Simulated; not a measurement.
# P_O in SnO2 (P4_2/mnm), charge −1

Aim: the structure, spin and electronic states of P_O in SnO2 (P4_2/mnm) with charge −1. The model is a cell of 36 host atoms with 1 O taken out and 1 P put in.

Program: an electronic-structure code. Level of theory: plane-wave PAW DFT, PBEsol and r2SCAN; relaxation and single points of a defect supercell at fixed charge in a uniform background. Results are calculated unless marked as measured.

### 1. The starting structure

The cell holds 36 atoms: 12 Sn, 23 O and 1 P. Its edges and angles: a = 6.744 Å, b = 6.744 Å, c = 9.637 Å, α = 90.0°, β = 90.0°, γ = 90.0°. It derives from SnO2 (space group P4_2/mnm). Nearest the centre at fractional (0.500, 0.694, 0.500): P20 at 0.00 Å, Sn14 at 2.07 Å, Sn28 at 2.07 Å, Sn16 at 2.07 Å, O18 at 2.61 Å, O36 at 2.92 Å, O34 at 2.92 Å, O24 at 2.92 Å. The cell carries charge −1.

The host's dielectric constants go in as inputs: (4.59, 4.59, 4.90) for the electrons alone, (13.49, 13.49, 10.42) with the ions, computed on the host (DFPT, PBEsol).

The cell's shortest repeat is 6.7 Å.

### 2. Geometry, PBEsol

Random displacements of about 0.05 Å break the site symmetry at the start, so that the relaxation can reach a distorted minimum if there is one. Forces are taken at one point at (¼, ¼, ¼). The cell holds 1 electron more than the neutral one, with a uniform background that keeps it neutral on the whole.

qm1.relax/input.yaml

```yaml
crystal:
  lattice:
    - [4.76840094, 4.76840094, 0.0]
    - [-4.76840094, 4.76840094, 0.0]
    - [0.0, 0.0, 9.63728466]
  atoms:
    - { symbol: Sn, position: [0.0, 0.5, 0.16666667] }
    - { symbol: Sn, position: [0.5, 0.0, 0.16666667] }
    - { symbol: Sn, position: [0.0, 0.0, 0.0] }
    - { symbol: Sn, position: [0.5, 0.5, 0.0] }
    - { symbol: O, position: [0.0, 0.80625417, 0.16666667] }
    - { symbol: O, position: [0.5, 0.30625417, 0.16666667] }
    - { symbol: O, position: [0.0, 0.19374583, 0.16666667] }
    - { symbol: O, position: [0.5, 0.69374583, 0.16666667] }
    - { symbol: O, position: [0.30625417, 0.0, 0.0] }
    - { symbol: O, position: [0.80625417, 0.5, 0.0] }
    - { symbol: O, position: [0.19374583, 0.5, 0.0] }
    - { symbol: O, position: [0.69374583, 0.0, 0.0] }
    - { symbol: Sn, position: [0.0, 0.5, 0.5] }
    - { symbol: Sn, position: [0.5, 0.0, 0.5] }
    - { symbol: Sn, position: [0.0, 0.0, 0.33333333] }
    - { symbol: Sn, position: [0.5, 0.5, 0.33333333] }
    - { symbol: O, position: [0.0, 0.80625417, 0.5] }
    - { symbol: O, position: [0.5, 0.30625417, 0.5] }
    - { symbol: O, position: [0.0, 0.19374583, 0.5] }
    - { symbol: P, position: [0.5, 0.69374583, 0.5] }
    - { symbol: O, position: [0.30625417, 0.0, 0.33333333] }
    - { symbol: O, position: [0.80625417, 0.5, 0.33333333] }
    - { symbol: O, position: [0.19374583, 0.5, 0.33333333] }
    - { symbol: O, position: [0.69374583, 0.0, 0.33333333] }
    - { symbol: Sn, position: [0.0, 0.5, 0.83333333] }
    - { symbol: Sn, position: [0.5, 0.0, 0.83333333] }
    - { symbol: Sn, position: [0.0, 0.0, 0.66666667] }
    - { symbol: Sn, position: [0.5, 0.5, 0.66666667] }
    - { symbol: O, position: [0.0, 0.80625417, 0.83333333] }
    - { symbol: O, position: [0.5, 0.30625417, 0.83333333] }
    - { symbol: O, position: [0.0, 0.19374583, 0.83333333] }
    - { symbol: O, position: [0.5, 0.69374583, 0.83333333] }
    - { symbol: O, position: [0.30625417, 0.0, 0.66666667] }
    - { symbol: O, position: [0.80625417, 0.5, 0.66666667] }
    - { symbol: O, position: [0.19374583, 0.5, 0.66666667] }
    - { symbol: O, position: [0.69374583, 0.0, 0.66666667] }
  host:
    repeats: [1, 1, 3]
    atoms:
      - { symbol: Sn, position: [0.0, 0.5, 0.5] }
      - { symbol: Sn, position: [0.5, 0.0, 0.5] }
      # ... 10 more atoms of the perfect host
total_charge: -1
basis:
  ecutwfc: 420
  xc_grid: 2
hamiltonian:
  xc: pbesol
kpoints:
  mp_grid: { grid: [1, 1, 1], shift: [0.25, 0.25, 0.25] }
scf:
  occupations: { method: fixed }
  max_iter: 100
output:
  forces: true
  charged_corrections:
    epsilon: [4.59, 4.59, 4.9]
    static_epsilon: [13.49, 13.49, 10.42]
    defect_position: [0.5, 0.694028, 0.5]
relax:
  f_tol: 0.02
  max_steps: 80
  random_displacement: { amplitude: 0.05, seed: 5322 }
checkpoint:
  write: "../qm1.relax.run"
  compress: false
  write_wavefunctions: true
  write_every: 100000
```

Started as:

```bash
$ dft run input.yaml --threads 2 --pin off --max-ram 3768MiB --backend cpu --events-out ev --progress --plain --runs-dir out
```

Numbers of over 12 decimals in the logs are rounded to 6 here.

What it wrote:

```text
[... repeated set-up lines and file paths are left out, and long positions are rounded to six places ...]
Engine: dft, aarch64-unknown-linux-gnu
Pseudopotentials: kind: paw
Pseudopotential: Sn, paw, valence charge 14, recommended cutoff 420 eV (normal), Sn.paw
Pseudopotential: O, paw, valence charge 6, recommended cutoff 420 eV (normal), O.paw
Pseudopotential: P, paw, valence charge 5, recommended cutoff 420 eV (normal), P.paw
Functional definition: PBEsol
  exchange = pbesol_x
  correlation = pbesol_c
Crystal: 36 atoms, lattice volume = 438.258 Å³
Basis set: ecut = 420 eV, 8561 PW (Γ), exchange–correlation on 96×96×144 points (8 copies of the dense FFT grid, shifted against one another)
Bands: 192, of which v1, the nominal top of the filled ones, is band 156 counted from 1 (155 counted from 0)
Symmetry: 1 space group operations
k-points: 1
Non-local potential: Sn, projectors of the file, l = 0: 2, l = 1: 2, l = 2: 2, l = 3: 2
Non-local potential: O, projectors of the file, l = 0: 2, l = 1: 2, l = 2: 1
Non-local potential: P, projectors of the file, l = 0: 2, l = 1: 2, l = 2: 2
PAW form: soft (Blöchl's): semilocal exchange-correlation on the pseudo side does not see the compensation charge
PAW frozen core: Sn, regenerated for the run's functional, and the local potential with it (the file was generated under x = pbe(κ = 0.804, μ = 0.219515), c = pbe(β = 0.066725))
PAW frozen core: O, regenerated for the run's functional, and the local potential with it (the file was generated under x = pbe(κ = 0.804, μ = 0.219515), c = pbe(β = 0.066725))
PAW frozen core: P, regenerated for the run's functional, and the local potential with it (the file was generated under x = pbe(κ = 0.804, μ = 0.219515), c = pbe(β = 0.066725))
PAW one-centre angular grid: Sn, 590 points (default); XC on 64 Gauss nodes
PAW one-centre angular grid: O, 110 points (default); XC on 64 Gauss nodes
PAW one-centre angular grid: P, 110 points (default); XC on 64 Gauss nodes
Initial density: superposition of atomic densities (neutral atoms scaled as one to the charged cell's electrons: chi_scale 0, normalization atom), corrected by the library's trained network
Initial wavefunctions: pseudopotential atomic-orbital guess
Functional: x = pbesol(κ = 0.804, μ = 0.123457), c = pbesol(β = 0.046)
SCF iter   1: F=—  HF=-85019.116040 eV  |F-HF|=—  |Δ(HF+E_count)|=         —  Δρ=2.26e-2  dr2=2.16e0  ethr=1.77e-3  ⟨swp⟩=5.0  Hψ=663  notcnv=0  defer=34
preconditioner: auto → Resta (q_TF=auto, 2.578 Å⁻¹)  ε∞=3.7  [insulator: Δε(μ)=1.829 eV  Ē_g=19.180 eV  n_scr=122 (ndim 8)  ℏωp=31.3 eV  f_vac=0.025  ε∞_Penn≈3.7]
SCF iter   2: F=—  HF=-85018.500758 eV  |F-HF|=—  |Δ(HF+E_count)|=   6.15e-1  Δρ=6.16e-3  dr2=1.59e-1  ethr=6.93e-4  ⟨swp⟩=3.0  Hψ=274  notcnv=0  defer=34
SCF iter   3: F=—  HF=-85018.459470 eV  |F-HF|=—  |Δ(HF+E_count)|=   4.13e-2  Δρ=2.45e-3  dr2=3.06e-2  ethr=5.10e-5  ⟨swp⟩=3.0  Hψ=318  notcnv=0  defer=34
SCF iter   4: F=—  HF=-85018.449048 eV  |F-HF|=—  |Δ(HF+E_count)|=   1.04e-2  Δρ=1.10e-3  dr2=5.49e-3  ethr=9.82e-6  ⟨swp⟩=3.0  Hψ=241  notcnv=0  defer=34
SCF iter   5: F=—  HF=-85018.447958 eV  |F-HF|=—  |Δ(HF+E_count)|=   1.09e-3  Δρ=7.76e-4  dr2=2.41e-3  ethr=1.76e-6  ⟨swp⟩=3.0  Hψ=321  notcnv=0  defer=34
SCF iter   6: F=—  HF=-85018.447536 eV  |F-HF|=—  |Δ(HF+E_count)|=   4.22e-4  Δρ=1.85e-4  dr2=1.25e-4  ethr=7.74e-7  ⟨swp⟩=3.0  Hψ=265  notcnv=0  defer=34
SCF iter   7: F=—  HF=-85018.447580 eV  |F-HF|=—  |Δ(HF+E_count)|=   4.41e-5  Δρ=1.03e-4  dr2=3.57e-5  ethr=4.01e-8  ⟨swp⟩=2.0  Hψ=256  notcnv=0  defer=34
SCF iter   8: F=-85018.447571 eV  HF=-85018.447574 eV  |F-HF|=3.15e-6  |Δ(HF+E_count)|=   5.78e-6  Δρ=3.79e-5  dr2=5.04e-6  ethr=3.21e-9  ⟨swp⟩=3.0  Hψ=690  notcnv=0
SCF 1 converged in 8 iterations: F = -85018.447571 eV  dr2 = 5.04e-6
  greatest PAW one-centre occupation: 0.997 electrons in one spin orbital (limit 2), on the Sn atom at site 26 (counted from 0), in its partial waves of l = 2
relax step   1: F+E_penalty+E_count = -85018.44757105 eV  Δ(F+E_penalty+E_count) = +0.000e0 eV  max|allowed force component| = 7.342e0 eV/Å  Δτ_max = 0.0000 Å  (8 SCF iters, dr2 threshold 1.00e-5 eV, accepted)
[... the SCF cycles and remarks between the steps are left out from here to the last step ...]
relax step   2: F+E_penalty+E_count = -85021.48763683 eV  Δ(F+E_penalty+E_count) = -3.040e0 eV  max|allowed force component| = 1.195e0 eV/Å  Δτ_max = 0.1948 Å  (7 SCF iters, dr2 threshold 1.00e-4 eV, accepted)
relax step   3: F+E_penalty+E_count = -85022.10937189 eV  Δ(F+E_penalty+E_count) = -6.217e-1 eV  max|allowed force component| = 8.959e-1 eV/Å  Δτ_max = 0.2000 Å  (7 SCF iters, dr2 threshold 8.93e-5 eV, accepted)
relax step   4: F+E_penalty+E_count = -85022.37092249 eV  Δ(F+E_penalty+E_count) = -2.616e-1 eV  max|allowed force component| = 8.363e-1 eV/Å  Δτ_max = 0.1957 Å  (6 SCF iters, dr2 threshold 5.02e-5 eV, accepted)
relax step   5: F+E_penalty+E_count = -85022.60179402 eV  Δ(F+E_penalty+E_count) = -2.309e-1 eV  max|allowed force component| = 5.825e-1 eV/Å  Δτ_max = 0.1952 Å  (5 SCF iters, dr2 threshold 1.00e-4 eV, accepted)
relax step   6: F+E_penalty+E_count = -85022.74748953 eV  Δ(F+E_penalty+E_count) = -1.457e-1 eV  max|allowed force component| = 3.635e-1 eV/Å  Δτ_max = 0.2000 Å  (7 SCF iters, dr2 threshold 1.00e-4 eV, accepted)
relax step   7: F+E_penalty+E_count = -85022.75320757 eV  Δ(F+E_penalty+E_count) = -5.718e-3 eV  max|allowed force component| = 3.911e-1 eV/Å  Δτ_max = 0.1093 Å  (6 SCF iters, dr2 threshold 5.14e-5 eV, accepted)
relax step   8: F+E_penalty+E_count = -85022.78607549 eV  Δ(F+E_penalty+E_count) = -3.287e-2 eV  max|allowed force component| = 3.927e-2 eV/Å  Δτ_max = 0.0365 Å  (5 SCF iters, dr2 threshold 5.95e-5 eV, accepted)
relax step   9: F+E_penalty+E_count = -85022.78608111 eV  Δ(F+E_penalty+E_count) = -5.618e-6 eV  max|allowed force component| = 3.946e-2 eV/Å  Δτ_max = 0.0000 Å  (4 SCF iters, accepted)
relax step  10: F+E_penalty+E_count = -85022.78660140 eV  Δ(F+E_penalty+E_count) = -5.203e-4 eV  max|allowed force component| = 2.984e-2 eV/Å  Δτ_max = 0.0131 Å  (7 SCF iters, accepted)
relax step  11: F+E_penalty+E_count = -85022.78677358 eV  Δ(F+E_penalty+E_count) = -1.722e-4 eV  max|allowed force component| = 6.089e-3 eV/Å  Δτ_max = 0.0036 Å  (5 SCF iters, dr2 threshold 5.09e-7 eV, accepted)
iter 1 solved again at ethr=2.40e-11 eV; its pass at ethr=3.10e-3 eV (dr2=7.49e-8 eV) is discarded
SCF iter   1: F=—  HF=-85022.786779 eV  |F-HF|=—  |Δ(HF+E_count)|=         —  Δρ=5.07e-6  dr2=7.66e-8  ethr=2.40e-11  ⟨swp⟩=3.0  Hψ=683  notcnv=0  defer=34
SCF iter   2: F=-85022.786774 eV  HF=-85022.786774 eV  |F-HF|=4.37e-10  |Δ(HF+E_count)|=   5.00e-6  Δρ=2.63e-6  dr2=2.45e-8  ethr=2.40e-11  ⟨swp⟩=6.0  Hψ=737  notcnv=0
SCF 12 converged in 2 iterations: F = -85022.786774 eV  dr2 = 2.45e-8
relax step  12: F+E_penalty+E_count = -85022.78677360 eV  Δ(F+E_penalty+E_count) = -1.365e-8 eV  max|allowed force component| = 6.127e-3 eV/Å  Δτ_max = 0.0000 Å  (2 SCF iters, accepted)
NSCF: frozen V_eff on 1 k-points
the band table was solved once a step of the walk had ended and its energy, with any forces and stress, was formed, with the checks that follow a solve (882 applications of the Hamiltonian). They found nothing against the state; [...]
SCF converged after 2 iterations
Free energy (F): -85022.786774 eV
Harris-Foulkes:  -85022.786774 eV  (|F-HF|=4.37e-10)
Internal energy: -85022.786774 eV  (E = F + TS)
E sigma→0 (E₀):  -85022.786774 eV
Fermi energy:    10.404073 eV
--- Per-component energies (eV) ---
  E_band       = -689.022177
  E_kinetic    = 6408.559634
  E_local      = -17172.632064  (includes V_loc(G=0)·N_el)
  E_nonlocal   = 823.430754
  E_hartree    = 8952.829933
  E_xc         = -6270.933585
  E_vxc        = -3363.534594  (∫ρ·V_xc dr)
  E_paw        = -52974.973829  (= ΣΔE_a)
  E_vpaw       = -5290.561940  (= ΣTr[D̂ρ^β])
  E_aug_tail   = 0.056580  (compensation charges beyond the density's cutoff)
  E_ewald      = -24793.399991
  E_core_change = 4.275795  (= ΣΔE_core)
  E_smearing   = -0.000000  (= −TS)
  E_closure    = -0.000000  (closes the sum)
  E_deformation_potential = -17.821145  (in the stress; not in F)
  Σ components = -85022.786774   (vs F -85022.786774, Δ=0.00e0)
--- Forces (eV/Å), atoms counted from 1 ---
  atom   1  Sn     0.00051644     0.00127602     0.00089532
  atom   2  Sn     0.00038298     0.00234821    -0.00141742
  atom   3  Sn    -0.00015016    -0.00067713     0.00114872
  atom   4  Sn    -0.00014306    -0.00009890     0.00177588
  atom   5  O     -0.00217766     0.00085739     0.00280819
  atom   6  O      0.00200794    -0.00245792    -0.00338940
  atom   7  O      0.00001334     0.00272089    -0.00394145
  atom   8  O     -0.00016441     0.00002323     0.00000149
  atom   9  O     -0.00114299     0.00115444    -0.00067658
  atom  10  O     -0.00007964    -0.00279012    -0.00093416
  atom  11  O      0.00061007    -0.00377412    -0.00065414
  atom  12  O      0.00092871     0.00114552    -0.00000051
  atom  13  Sn     0.00612482     0.00123059    -0.00078167
  atom  14  Sn    -0.00430431    -0.00331132    -0.00375410
  atom  15  Sn    -0.00202304    -0.00340332    -0.00046145
  atom  16  Sn     0.00325256     0.00377554    -0.00011677
  atom  17  O      0.00363517    -0.00098710     0.00149585
  atom  18  O     -0.00222997    -0.00052150     0.00073958
  atom  19  O      0.00120191     0.00222370     0.00063862
  atom  20  P     -0.00046416    -0.00245405     0.00039844
  atom  21  O      0.00143124     0.00106463     0.00064109
  atom  22  O     -0.00404937     0.00050869     0.00234040
  atom  23  O     -0.00158875    -0.00180986     0.00265454
  atom  24  O      0.00027893    -0.00161215    -0.00129134
  atom  25  Sn     0.00058674     0.00207110     0.00014925
  atom  26  Sn    -0.00058701     0.00226989    -0.00034709
  atom  27  Sn    -0.00082371    -0.00046201    -0.00081038
  atom  28  Sn    -0.00043174     0.00359435    -0.00393161
  atom  29  O     -0.00049627     0.00177749    -0.00250159
  atom  30  O      0.00399382    -0.00232184     0.00007212
  atom  31  O     -0.00011050     0.00172758     0.00435697
  atom  32  O      0.00026673    -0.00173418     0.00176766
  atom  33  O     -0.00116286    -0.00099334     0.00209168
  atom  34  O     -0.00159118    -0.00111214    -0.00119746
  atom  35  O     -0.00317496    -0.00202335    -0.00146954
  atom  36  O      0.00159874     0.00265325     0.00372044
  max |Σ_I F_I| component: 1.22e-4 eV/Å
--- Charged-cell corrections in eV (Makov–Payne, q = -1.000 e, ε = [13.490, 13.490, 10.420]) ---
  F (periodic)     = -85022.786774  (uncorrected; the corrections below are reported, never added to it)
  E_corr1          = +0.197858  (monopole, q²α_M/2ε̄L, of the cell on which ε is isotropic)
  F Makov-Payne    = -85022.588915  (F + E_corr1; no measured alignment; for a localised charge, not one spread in a band: unchecked)
  no potential alignment in this run, which stands beside a crystal: run the host's input off dft write-host-input, and read the two finished runs by dft place-levels (neither reads a slab, a wire or a sheet, whose cell leaves a vacuum)
--- Band table (eV) ---
  k-point 0: bands = ["-11.5289", "-11.4857", "-11.4736", "-11.4623", [... 184 left out ...] "19.6981", "19.8274", "19.9996", "20.0468"]
--- Relaxed structure (12 steps of the walk, 12 accepted, 0 SCFs on fresh bases) ---
  F+E_penalty+E_count = -85022.78677360 eV   max|allowed force component| = 6.127e-3 eV/Å
  atoms:
    - { symbol: Sn, position: [1.1651806168189172e-5, 0.492506, 0.165001] }
    - { symbol: Sn, position: [0.499797, 0.000221, 0.164144] }
    - { symbol: Sn, position: [-0.000110, -0.011638, -0.000239] }
    - { symbol: Sn, position: [0.499108, 0.505132, -0.000193] }
    - { symbol: O, position: [-0.013975, 0.800081, 0.168499] }
    - { symbol: O, position: [0.484075, 0.307373, 0.160502] }
    - { symbol: O, position: [0.009064, 0.187870, 0.158723] }
    - { symbol: O, position: [0.502982, 0.696173, 0.161709] }
    - { symbol: O, position: [0.305471, -0.010688, -0.000323] }
    - { symbol: O, position: [0.804429, 0.494140, -0.000175] }
    - { symbol: O, position: [0.191858, 0.510051, -0.000190] }
    - { symbol: O, position: [0.693752, 0.005748, -0.000384] }
    - { symbol: Sn, position: [-0.012234, 0.500036, 0.499680] }
    - { symbol: Sn, position: [0.462113, 0.020549, 0.499208] }
    - { symbol: Sn, position: [-0.010341, 0.005179, 0.330534] }
    - { symbol: Sn, position: [0.493239, 0.493452, 0.325879] }
    - { symbol: O, position: [0.026998, 0.810677, 0.499667] }
    - { symbol: O, position: [0.476348, 0.307667, 0.499987] }
    - { symbol: O, position: [0.011322, 0.191961, 0.499892] }
    - { symbol: P, position: [0.614841, 0.712968, 0.499921] }
    - { symbol: O, position: [0.294337, 0.007676, 0.321167] }
    - { symbol: O, position: [0.810237, 0.453397, 0.324334] }
    - { symbol: O, position: [0.187726, 0.502903, 0.332744] }
    - { symbol: O, position: [0.689971, 0.030775, 0.325560] }
    - { symbol: Sn, position: [-0.000184, 0.492384, 0.834618] }
    - { symbol: Sn, position: [0.499729, 0.000315, 0.835108] }
    - { symbol: Sn, position: [-0.009698, 0.004677, 0.668984] }
    - { symbol: Sn, position: [0.492669, 0.494532, 0.673770] }
    - { symbol: O, position: [-0.012883, 0.799906, 0.831154] }
    - { symbol: O, position: [0.485242, 0.307411, 0.838849] }
    - { symbol: O, position: [0.009407, 0.187612, 0.840674] }
    - { symbol: O, position: [0.502293, 0.696518, 0.838369] }
    - { symbol: O, position: [0.294999, 0.007841, 0.677674] }
    - { symbol: O, position: [0.810005, 0.454832, 0.675132] }
    - { symbol: O, position: [0.187255, 0.502207, 0.666853] }
    - { symbol: O, position: [0.690405, 0.026558, 0.673562] }
```

Run time: 71 s. Hardware: 2 threads of Arm Neoverse V2, shared host; peak memory 0.8 GiB.

Relaxation path:

```
step  energy less that of the first step (eV)  largest force component (eV/Å)
   1                                   0.0000                          7.3419
   2                                  -3.0401                          1.1952
   3                                  -3.6618                          0.8959
   4                                  -3.9234                          0.8363
   5                                  -4.1542                          0.5825
   6                                  -4.2999                          0.3635
   7                                  -4.3056                          0.3911
   8                                  -4.3385                          0.0393
   9                                  -4.3385                          0.0395
  10                                  -4.3390                          0.0298
  11                                  -4.3392                          0.0061
  12                                  -4.3392                          0.0061
```

The atoms that moved most (Å, from the sites as typed, ahead of the random displacement, the mean shift of all atoms taken out):

```
atom      dx      dy      dz  length
 P20   0.458   0.645   0.002   0.791
 O22   0.244  -0.198  -0.084   0.325
 O34   0.236  -0.192   0.084   0.316
Sn14  -0.276  -0.077  -0.005   0.287
 O24  -0.162   0.134  -0.072   0.223
 O36  -0.140   0.116   0.069   0.195
 O17   0.110   0.155  -0.001   0.190
 O18  -0.117  -0.101   0.002   0.154
```

The relaxed structure:

```xyz
36
Lattice="4.7684 4.7684 0.0000 -4.7684 4.7684 0.0000 0.0000 0.0000 9.6373" Properties=species:S:1:pos:R:3 pbc="T T T"
Sn   -2.3484    2.3485    1.5902
Sn    2.3822    2.3843    1.5819
Sn    0.0550   -0.0560   -0.0023
Sn   -0.0287    4.7886   -0.0019
O    -3.8817    3.7485    1.6239
O     0.8426    3.7739    1.5468
O    -0.8526    0.9391    1.5297
O    -0.9212    5.7181    1.5584
O     1.5076    1.4056   -0.0031
O     1.4796    6.1921   -0.0017
O    -1.5173    3.3470   -0.0018
O     3.2807    3.3355   -0.0037
Sn   -2.4427    2.3260    4.8156
Sn    2.1056    2.3015    4.8110
Sn   -0.0740   -0.0246    3.1855
Sn   -0.0010    4.7049    3.1406
O    -3.7369    3.9944    4.8154
O     0.8043    3.7385    4.8185
O    -0.8614    0.9693    4.8176
P    -0.4679    6.3315    4.8179
O     1.3669    1.4401    3.0952
O     1.7016    6.0255    3.1257
O    -1.5029    3.2932    3.2067
O     3.1433    3.4368    3.1375
Sn   -2.3488    2.3470    8.0435
Sn    2.3814    2.3844    8.0482
Sn   -0.0685   -0.0239    6.4472
Sn   -0.0089    4.7074    6.4933
O    -3.8757    3.7528    8.0101
O     0.8480    3.7797    8.0842
O    -0.8498    0.9395    8.1018
O    -0.9261    5.7164    8.0796
O     1.3693    1.4441    6.5309
O     1.6936    6.0313    6.5064
O    -1.5018    3.2876    6.4267
O     3.1655    3.4188    6.4913
```

The largest force component ends at 0.0061 eV/Å, within the tolerance of 0.02 eV/Å. The energy fell by 4.34 eV, counted from the randomly displaced start.

Neighbours of P20 at the end:

```
atom  distance (Å)
Sn14         2.316
Sn28         2.378
Sn16         2.383
 O36         2.744
 O34         2.759
 O22         2.768
 O24         2.770
 O17         2.856
 O18         2.888
Sn13         2.896
```

[end of part 1 of 2]

[Logs are printed without paths, hosts, clocks, repeated set-up lines and the standing remarks that a program may print on its own settings, such as how far it seeks lower states.]

[Hosts, paths, dates, database ids (printed as entryN), source tags and the programs' standing remarks are cut or masked in the printed files.]

[A defect's name tells the site on which it was built; relaxed atoms can leave that site.]

[For some hosts the program warned that the k-mesh of the response run may be too coarse for force constants and the static dielectric constant; such warnings are not shown here.]
